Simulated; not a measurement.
# Screening in InAgTe2 (I-42d)

How strongly does InAgTe2 (I-42d) screen? Routes: perturbation theory, a sum over states and the RPA step of G0W0.

Program: an electronic-structure code. Level of theory: linear response on PBE, plane waves, PAW. Results are calculated unless marked as measured.

In doubt: the program warns that the response may not be converged on this k-mesh (step 2), which bears on dielectric and field responses.

### 1. The starting structure

It takes space group I-42d (No. 122, tetragonal). Conventional cell: a = 6.467 Å, b = 6.467 Å, c = 12.633 Å, α = 90.00°, β = 90.00°, γ = 90.00°. In has 4 Te at 2.74 Å nearest. Nearest to Ag lie 4 Te at 2.82 Å. Nearest to Te lie 2 In at 2.74 Å and 2 Ag at 2.82 Å. Farther neighbours and most contacts between anions are not listed.

Coordinates:

```cif
data_structure
_symmetry_space_group_name_H-M 'I-42d'
_symmetry_Int_Tables_number 122
_cell_length_a 6.4672
_cell_length_b 6.4672
_cell_length_c 12.6331
_cell_angle_alpha 90.000
_cell_angle_beta 90.000
_cell_angle_gamma 90.000
_cell_volume 528.38
loop_
_atom_site_label
_atom_site_type_symbol
_atom_site_symmetry_multiplicity
_atom_site_Wyckoff_symbol
_atom_site_fract_x
_atom_site_fract_y
_atom_site_fract_z
_atom_site_occupancy
In1 In 4 b 0.50000 0.50000 0.00000 1
Ag1 Ag 4 a 0.00000 0.00000 0.00000 1
Te1 Te 8 d 0.26180 0.25000 0.12500 1
```

The cell and positions come from the Crystallography Open Database and are kept as given unless a step says otherwise. Spin-orbit coupling is left out unless a step names it.

### 2. Response to a homogeneous field

ε∞ sets how strongly the crystal screens. Perturbation theory gives it with local fields and without a sum over empty bands.

This step: dielectric response by perturbation theory, PBE, plane waves, PAW; PAW set soft_1.

input.yaml

```yaml
crystal:
  lattice:
    - [-3.2336, 3.2336, 6.31655]
    - [3.2336, -3.2336, 6.31655]
    - [3.2336, 3.2336, -6.31655]
  atoms:
    - { symbol: In, position: [0.5, 0.5, 0.0] }
    - { symbol: In, position: [0.25, 0.75, 0.5] }
    - { symbol: Ag, position: [0.0, 0.0, 0.0] }
    - { symbol: Ag, position: [0.75, 0.25, 0.5] }
    - { symbol: Te, position: [0.375, 0.3868, 0.5118] }
    - { symbol: Te, position: [0.6132, 0.125, 0.9882] }
    - { symbol: Te, position: [0.875, 0.8632, 0.4882] }
    - { symbol: Te, position: [0.1368, 0.625, 0.0118] }
kpoints:
  mp_grid: { grid: [6, 6, 6] }
hamiltonian:
  xc: pbe
  pseudopotentials: { kind: paw, paw: { folder: soft_1 } }
scf:
  occupations: { method: fixed }
dielectric: {}
```

Run with:

```console
> dft run input.yaml --threads 3 --pin off --max-ram 92160MiB --backend cuda --events-out ev --progress --plain --runs-dir out --devices 1 --max-vram 13GiB
```

Numbers of over 12 decimals in the logs are rounded to 6 here.

Output:

```text
GPUs: using 1 of 1 available (devices: 1).
Engine: dft, x86_64-unknown-linux-gnu
Pseudopotentials: kind: paw
Pseudopotential: In, paw, valence charge 13, recommended cutoff 420 eV (normal), soft_1/In.paw
Pseudopotential: Ag, paw, valence charge 19, recommended cutoff 420 eV (normal), soft_1/Ag.paw
Pseudopotential: Te, paw, valence charge 16, recommended cutoff 420 eV (normal), soft_1/Te.paw
Functional definition: PBE
  parameter kappa = 0.804
  parameter beta = 0.066725
  exchange = pbe_x(kappa = kappa, mu = beta*pi^2/3)
  correlation = pbe_c(beta = beta)
device memory: the entry about to start is reckoned to put 5.9 GiB on a device that reports 53.5 GiB free (of which the cap on the GPU budget leaves the run 13.0 GiB)
GPU FFT provider: cuFFT
GPU libraries: cuBLAS 13.8.2, cuFFT 12.4.0, cuSOLVER 12.3.4
Crystal: 8 atoms, lattice volume = 264.188 Å³
Basis set: ecut = 420 eV, 5149 PW (Γ), exchange–correlation on 120×120×120 points (8 copies of the dense FFT grid, shifted against one another)
Bands: 77, of which v1, the nominal top of the filled ones, is band 64 counted from 1 (63 counted from 0)
Symmetry: 8 space group operations
k-points: 112 of 216 (irreducible under 1 space group operation, time reversal used)
Non-local potential: In, projectors of the file, l = 0: 2, l = 1: 2, l = 2: 2, l = 3: 1
Non-local potential: Ag, projectors of the file, l = 0: 3, l = 1: 2, l = 2: 2, l = 3: 1
Non-local potential: Te, projectors of the file, l = 0: 2, l = 1: 2, l = 2: 2, l = 3: 1
PAW form: soft (Blöchl's): semilocal exchange-correlation on the pseudo side does not see the compensation charge
PAW one-centre angular grid: In, 590 points (default); XC on 64 Gauss nodes
PAW one-centre angular grid: Ag, 590 points (default); XC on 64 Gauss nodes
PAW one-centre angular grid: Te, 590 points (default); XC on 64 Gauss nodes
Initial density: superposition of atomic densities (chi_scale 0.1, normalization cell, long waves kept (reshape's long-wave potential 0.01 eV rms))
Initial wavefunctions: pseudopotential atomic-orbital guess
GPU buffer pool allocated for 216000 grid points (all kernels)
GPU transforms: local potential and band sums: pruned to the plane-wave sphere, on 54×54×54
Functional: x = pbe(κ = 0.804, μ = 0.219515), c = pbe(β = 0.066725)
SCF iter   1: F=—  HF=-54299.372952 eV  |F-HF|=—  |Δ(HF+E_count)|=         —  Δρ=2.18e-2  dr2=1.16e0  ethr=3.10e-3  ⟨swp⟩=5.0  Hψ=27562  notcnv=0  defer=1228
preconditioner: auto → Resta (q_TF=auto, 2.418 Å⁻¹)  ε∞=3.9  [insulator: Δε(μ)=0.297 eV  Ē_g=11.325 eV  n_scr=68 (ndim 8)  ℏωp=19.4 eV  f_vac=0.096  ε∞_Penn≈3.9]
SCF iter   2: F=—  HF=-54299.248341 eV  |F-HF|=—  |Δ(HF+E_count)|=   1.25e-1  Δρ=1.15e-2  dr2=2.76e-1  ethr=9.07e-4  ⟨swp⟩=2.0  Hψ=12230  notcnv=0  defer=1216
SCF iter   3: F=—  HF=-54299.243894 eV  |F-HF|=—  |Δ(HF+E_count)|=   4.45e-3  Δρ=5.04e-3  dr2=6.88e-2  ethr=2.16e-4  ⟨swp⟩=2.0  Hψ=9988  notcnv=0  defer=1232
SCF iter   4: F=—  HF=-54299.240768 eV  |F-HF|=—  |Δ(HF+E_count)|=   3.13e-3  Δρ=1.01e-3  dr2=4.77e-3  ethr=5.38e-5  ⟨swp⟩=2.2  Hψ=14947  notcnv=0  defer=1232
SCF iter   5: F=—  HF=-54299.244431 eV  |F-HF|=—  |Δ(HF+E_count)|=   3.66e-3  Δρ=3.13e-4  dr2=4.90e-4  ethr=3.72e-6  ⟨swp⟩=2.0  Hψ=11087  notcnv=0  defer=1232
SCF iter   6: F=—  HF=-54299.243269 eV  |F-HF|=—  |Δ(HF+E_count)|=   1.16e-3  Δρ=9.49e-5  dr2=2.49e-5  ethr=3.83e-7  ⟨swp⟩=2.0  Hψ=10910  notcnv=0  defer=1232
SCF iter   7: F=—  HF=-54299.243214 eV  |F-HF|=—  |Δ(HF+E_count)|=   5.56e-5  Δρ=2.58e-5  dr2=1.80e-6  ethr=1.94e-8  ⟨swp⟩=2.0  Hψ=14048  notcnv=0  defer=1013
SCF iter   8: F=—  HF=-54299.244413 eV  |F-HF|=—  |Δ(HF+E_count)|=   1.20e-3  Δρ=8.41e-6  dr2=1.92e-7  ethr=1.40e-9  ⟨swp⟩=2.0  Hψ=12563  notcnv=0  defer=850
SCF iter   9: F=—  HF=-54299.244414 eV  |F-HF|=—  |Δ(HF+E_count)|=   2.52e-7  Δρ=2.67e-6  dr2=2.39e-8  ethr=1.50e-10  ⟨swp⟩=2.0  Hψ=11806  notcnv=0  defer=850
SCF iter  10: F=—  HF=-54299.244414 eV  |F-HF|=—  |Δ(HF+E_count)|=   5.55e-8  Δρ=7.11e-7  dr2=2.32e-9  ethr=1.87e-11  ⟨swp⟩=2.0  Hψ=11806  notcnv=0  defer=850
SCF iter  11: F=—  HF=-54299.244414 eV  |F-HF|=—  |Δ(HF+E_count)|=   5.33e-9  Δρ=2.81e-7  dr2=2.94e-10  ethr=1.81e-12  ⟨swp⟩=2.0  Hψ=10686  notcnv=0  defer=850
SCF iter  12: F=-54299.244414 eV  HF=-54299.244414 eV  |F-HF|=1.46e-11  |Δ(HF+E_count)|=  4.29e-10  Δρ=1.63e-7  dr2=7.25e-11  ethr=1.00e-12  ⟨swp⟩=14.6  Hψ=42861  notcnv=0
SCF 1 converged in 12 iterations: F = -54299.244414 eV  dr2 = 7.25e-11
  greatest PAW one-centre occupation: 1.001 electrons in one spin orbital (limit 2), on the Ag atom at site 3 (counted from 0), in its partial waves of l = 0
the response reads at least the filled bands of the reference SCF and the lowest empty band at each k-point, and that SCF's band table does not vouch for those bands. The notice of the band table in this run's record says why
device memory: the entry about to start is reckoned to put 1.4 GiB on a device that reports 46.9 GiB free (of which the cap on the GPU budget leaves the run 12.3 GiB)
NSCF: frozen V_eff on 1 k-points
device memory: the entry about to start is reckoned to put 1.4 GiB on a device that reports 46.9 GiB free (of which the cap on the GPU budget leaves the run 12.3 GiB)
NSCF: frozen V_eff on 1 k-points
device memory: the entry about to start is reckoned to put 1.4 GiB on a device that reports 46.8 GiB free (of which the cap on the GPU budget leaves the run 12.3 GiB)
NSCF: frozen V_eff on 1 k-points
device memory: the entry about to start is reckoned to put 1.4 GiB on a device that reports 46.8 GiB free (of which the cap on the GPU budget leaves the run 12.3 GiB)
NSCF: frozen V_eff on 1 k-points
device memory: the entry about to start is reckoned to put 0.1 GiB (of the 1.0 GiB reckoned in all, the device holds 0.9 GiB already) on a device that reports 52.4 GiB free (of which the cap on the GPU budget leaves the run 12.3 GiB)
device memory: the entry about to start is reckoned to put 7.5 GiB (of the 8.4 GiB reckoned in all, the device holds 0.9 GiB already) on a device that reports 52.5 GiB free (of which the cap on the GPU budget leaves the run 12.3 GiB)
DFPT response loops at Γ: preconditioner auto → Resta (q_TF=auto, 2.418 Å⁻¹)  ε∞=12.0 (no band partly filled); β = 1.00, the filter's whole step (`scf.mixing.beta` (0.50) is not read by the response loops at its default; to damp them type it under 1.00, their step now; it binds the ground state too); Broyden in place of MSR1
── the response to a field inside a basis, on 10×10×12 k-points: an SCF that follows is theirs, and a resumed run solves both again ──
device memory: the entry about to start is reckoned to put 3.3 GiB on a device that reports 47.4 GiB free (of which the cap on the GPU budget leaves the run 12.3 GiB)
GPU FFT provider: cuFFT
GPU libraries: cuBLAS 13.8.2, cuFFT 12.4.0, cuSOLVER 12.3.4
Bands: 65, of which v1, the nominal top of the filled ones, is band 64 counted from 1 (63 counted from 0)
k-points: 330 of 1200 (irreducible under 2 space group operations, time reversal used)
Initial density: handed on by an earlier stage of this run
Initial wavefunctions: pseudopotential atomic-orbital guess (no wavefunctions were taken with the density)
GPU buffer pool allocated for 216000 grid points (all kernels)
GPU transforms: band sums: pruned to the plane-wave sphere, on 54×54×54
Eigensolver: Dense (330 Hₖ)
SCF iter   1: F=—  HF=-54298.838879 eV  |F-HF|=—  |Δ(HF+E_count)|=         —  Δρ=3.84e-4  dr2=1.54e-4  ethr=1.00e-1
preconditioner: auto → Resta (q_TF=auto, 2.418 Å⁻¹)  ε∞=5.8  [insulator: Δε(μ)=0.634 eV  Ē_g=8.884 eV  n_scr=68 (ndim 8)  ℏωp=19.4 eV  f_vac=0.146  ε∞_Penn≈5.8]
SCF iter   2: F=—  HF=-54298.838815 eV  |F-HF|=—  |Δ(HF+E_count)|=   6.33e-5  Δρ=1.80e-4  dr2=6.42e-5  ethr=1.20e-7
SCF iter   3: F=—  HF=-54298.838816 eV  |F-HF|=—  |Δ(HF+E_count)|=   6.00e-7  Δρ=6.66e-5  dr2=1.28e-5  ethr=5.02e-8
SCF iter   4: F=—  HF=-54298.838816 eV  |F-HF|=—  |Δ(HF+E_count)|=   2.36e-7  Δρ=1.97e-5  dr2=2.30e-6  ethr=9.99e-9
SCF iter   5: F=—  HF=-54298.838816 eV  |F-HF|=—  |Δ(HF+E_count)|=   6.12e-7  Δρ=7.87e-6  dr2=2.75e-7  ethr=1.79e-9
SCF iter   6: F=-54298.838817 eV  HF=-54298.838817 eV  |F-HF|=1.81e-8  |Δ(HF+E_count)|=   3.70e-7  Δρ=2.30e-6  dr2=2.13e-8  ethr=2.15e-10
SCF 1 converged in 6 iterations: F = -54298.838817 eV  dr2 = 2.13e-8
device memory: the entry about to start is reckoned to put 0.1 GiB (of the 2.7 GiB reckoned in all, the device holds 2.6 GiB already) on a device that reports 46.8 GiB free (of which the cap on the GPU budget leaves the run 9.9 GiB)
DFPT response loops at Γ: preconditioner auto → Resta (q_TF=auto, 2.418 Å⁻¹)  ε∞=9.7 (no band partly filled); β = 1.00, the filter's whole step (`scf.mixing.beta` (0.50) is not read by the response loops at its default; to damp them type it under 1.00, their step now; it binds the ground state too); Broyden in place of MSR1
WARN: field response: inside a basis, on 10×10×12 points, no mesh in reach settles it: take ε∞, Z* and everything formed from them with what they may err, as stated (eps_inf_uncertainty, zstar_uncertainty_e), and compare with field_mesh: kpoints on a denser kpoints.mp_grid
SCF converged after 12 iterations
Free energy (F): -54299.244414 eV
Harris-Foulkes:  -54299.244414 eV  (|F-HF|=1.46e-11)
Internal energy: -54299.244414 eV  (E = F + TS)
E sigma→0 (E₀):  -54299.244414 eV
Fermi energy:    7.647786 eV
--- Per-component energies (eV) ---
  E_band       = -2017.249464
  E_kinetic    = 2065.229960
  E_local      = -16522.125012  (includes V_loc(G=0)·N_el)
  E_nonlocal   = 987.166494
  E_hartree    = 7797.024020
  E_xc         = -1090.832029
  E_vxc        = -985.271589  (∫ρ·V_xc dr)
  E_paw        = -35025.043351  (= ΣΔE_a)
  E_vpaw       = -3156.297889  (= ΣTr[D̂ρ^β])
  E_aug_tail   = 0.001363  (compensation charges beyond the density's cutoff)
  E_ewald      = -12510.665858
  E_smearing   = -0.000000  (= −TS)
  E_closure    = -0.000000  (closes the sum)
  Σ components = -54299.244414   (vs F -54299.244414, Δ=0.00e0)
--- Band table (eV; the first three rows and the last of 112) ---
  k-point 0: bands = [... 60 lower, 5.8425, 7.5491, 7.5491, 7.6478, 8.0664, 9.8330, 9.9589, 11.2616, ... 9 higher]
  k-point 1: bands = [... 60 lower, 6.0932, 6.3804, 7.2682, 7.4747, 9.0064, 9.9587, 10.6724, 10.9830, ... 9 higher]
  k-point 2: bands = [... 60 lower, 6.3493, 6.4129, 6.8893, 7.2795, 9.3534, 9.6405, 10.5691, 10.7018, ... 9 higher]
  k-point 111: bands = [... 60 lower, 6.3582, 6.3582, 6.7245, 6.7245, 9.5822, 9.5822, 9.8808, 9.8808, ... 9 higher]
--- Dielectric response (ions clamped): 3 representative field directions + reference, inside a basis on a mesh of 1200 k-points (Σ response iterations 18) ---
  ε∞ (high-frequency dielectric tensor):
       10.423733     0.000000     0.000000
        0.000000    10.423733     0.000000
        0.000000     0.000000    10.529964
  Born effective charges Z* (e; rows j = field, columns β = displacement):
    site 0:
         2.56937   -0.31029    0.00000
         0.31029    2.56937    0.00000
        -0.00000    0.00000    2.85010
    site 1:
         2.56937    0.31029   -0.00000
        -0.31029    2.56937    0.00000
         0.00000    0.00000    2.85010
    site 2:
         1.30939   -0.07895    0.00000
         0.07895    1.30939    0.00000
         0.00000    0.00000    1.17232
    site 3:
         1.30939    0.07895   -0.00000
        -0.07895    1.30939    0.00000
        -0.00000    0.00000    1.17232
    site 4:
        -1.73972    0.00000    0.00000
         0.00000   -2.13904    0.63475
        -0.00000    0.53150   -2.01121
    site 5:
        -2.13904   -0.00000   -0.63475
        -0.00000   -1.73972   -0.00000
        -0.53150   -0.00000   -2.01121
    site 6:
        -1.73972    0.00000   -0.00000
        -0.00000   -2.13904   -0.63475
        -0.00000   -0.53150   -2.01121
    site 7:
        -2.13904    0.00000    0.63475
         0.00000   -1.73972   -0.00000
         0.53150   -0.00000   -2.01121
  Z* charge neutrality: 3.293e-2 e pre-enforcement
  solved inside a basis spanned on kpoints, on 10×10×12 k-points, which do not settle them: ε∞ is read to err by 2.4e0, Z* by 7.3e-1 e (field_mesh: kpoints solves on kpoints); Z* is corrected for what the basis lacks
```

Elapsed: 4.2 min, on 1 × NVIDIA H100 80GB HBM3 (shared by 6 runs) with 3 threads of AMD EPYC 7R13 (Zen 3), shared host; peak memory 18 GiB; 11 min of CPU time.

In the SCF lines HF is the Harris–Foulkes energy and dr2 the Hartree energy of the density residual, in eV; the loop may stop once dr2 is under the threshold and the program's other checks hold. Hψ counts applications of the Hamiltonian.

This step gave:

- stated error of ε∞: 2.4

One over ε∞ averages 0.10, well under the quarter of exact exchange in PBE0, which by this rule of thumb may open the gap too far.

High-frequency dielectric tensor:

```
10.42  0.00  0.00
 0.00 10.42  0.00
 0.00  0.00 10.53
```

Born effective charge (e), principal values of the symmetric part by kind of site:

```tsv
atom	atoms with these values	low	middle	high	mean
In1	2	2.57	2.57	2.85	2.66
Ag3	2	1.17	1.31	1.31	1.26
Te5	4	-2.66	-1.74	-1.49	-1.96
```

In full for Te5:

```
-1.74  0.00  0.00
 0.00 -2.14  0.63
 0.00  0.53 -2.01
```

### 3. Independent-particle spectrum

The independent-particle spectrum shows where the oscillator strength lies, before excitons and local fields.

This step: independent-particle optics on PBE, plane waves, PAW; PAW set soft_1.

Changes to input.yaml since step 2:

```diff
@@ -21,2 +21,4 @@
   occupations: { method: fixed }
-dielectric: {}
+  n_extra_bands: 181
+output:
+  optics: { e_range: [0, 25], de: 0.1, sigma: 0.2 }
```

Output:

```text
[...]
GPUs: using 1 of 1 available (devices: 1).
[...]
GPU FFT provider: cuFFT
GPU libraries: cuBLAS 13.8.2, cuFFT 12.4.0, cuSOLVER 12.3.4
Crystal: 8 atoms, lattice volume = 264.188 Å³
Basis set: ecut = 420 eV, 5149 PW (Γ)
Bands: 245, of which v1, the nominal top of the filled ones, is band 64 counted from 1 (63 counted from 0)
Symmetry: 8 space group operations
[...]
k-points: 30 of 216 (time reversal used)
[...]
GPU buffer pool allocated for 157464 grid points (all kernels)
[...]
SCF iter   1: F=—  HF=-54299.378139 eV  |F-HF|=—  |Δ(HF+E_count)|=         —  Δρ=2.19e-2  dr2=1.17e0  ethr=3.10e-3  ⟨swp⟩=4.9  Hψ=24431  notcnv=0  defer=5336
[...]
SCF iter  11: F=-54299.244436 eV  HF=-54299.244436 eV  |F-HF|=1.46e-11  |Δ(HF+E_count)|=  1.46e-11  Δρ=4.61e-8  dr2=5.32e-12  ethr=1.00e-12  ⟨swp⟩=16.4  Hψ=77036  notcnv=0
SCF 1 converged in 11 iterations: F = -54299.244436 eV  dr2 = 5.32e-12
[...]
Optics k sum: 0 of 30 k-points
Optics k sum: 2 of 30 k-points
[...]
Optics k sum: 30 of 30 k-points
[...]
SCF converged after 11 iterations
Free energy (F): -54299.244436 eV
[...]
Internal energy: -54299.244436 eV  (E = F + TS)
E sigma→0 (E₀):  -54299.244436 eV
Fermi energy:    7.647790 eV
[...]
--- Band table (eV; the first three rows and the last of 30) ---
  k-point 0: bands = [... 60 lower, 5.8425, 7.5491, 7.5491, 7.6478, 8.0664, 9.8330, 9.9589, 11.2616, ... 177 higher]
  k-point 1: bands = [... 60 lower, 6.0932, 6.3805, 7.2682, 7.4747, 9.0064, 9.9587, 10.6724, 10.9830, ... 177 higher]
  k-point 2: bands = [... 60 lower, 6.3493, 6.4130, 6.8893, 7.2795, 9.3534, 9.6405, 10.5691, 10.7018, ... 177 higher]
  k-point 29: bands = [... 60 lower, 6.3582, 6.3582, 6.7245, 6.7245, 9.5822, 9.5822, 9.8808, 9.8808, ... 177 higher]
```

Elapsed: 81 s, on 1 × NVIDIA H100 80GB HBM3 (shared by 6 runs) with 3 threads; peak memory 4.3 GiB.

This step gave:

```
ε∞ without local fields (xx, yy, zz)                                   : 11.11, 11.11, 11.38
electrons in the f-sum (xx, yy, zz)                                    : 102.4, 102.4, 102.5
bands in the explicit sum (the static value is completed to all bands) : 245
```

The sum gives ε∞ = 11.11 and 11.38 without local fields.

(Continued in part 2 of 2.)

[Paths, hosts, dates, memory and timing lines, banners, echoed tables and standing remarks are left out of the program output.]

[Logs are printed without paths, hosts, clocks, repeated set-up lines and the standing remarks that a program may print on its own settings, such as how far it seeks lower states.]

[Runs of the session that timed out or met a known fault of the program may be left out.]

[Cells called generated may have been cut or substituted from an entry of the Crystallography Open Database or the Materials Project.]

[Hosts, paths, dates, database ids (printed as entryN), source tags and the programs' standing remarks are cut or masked in the printed files.]
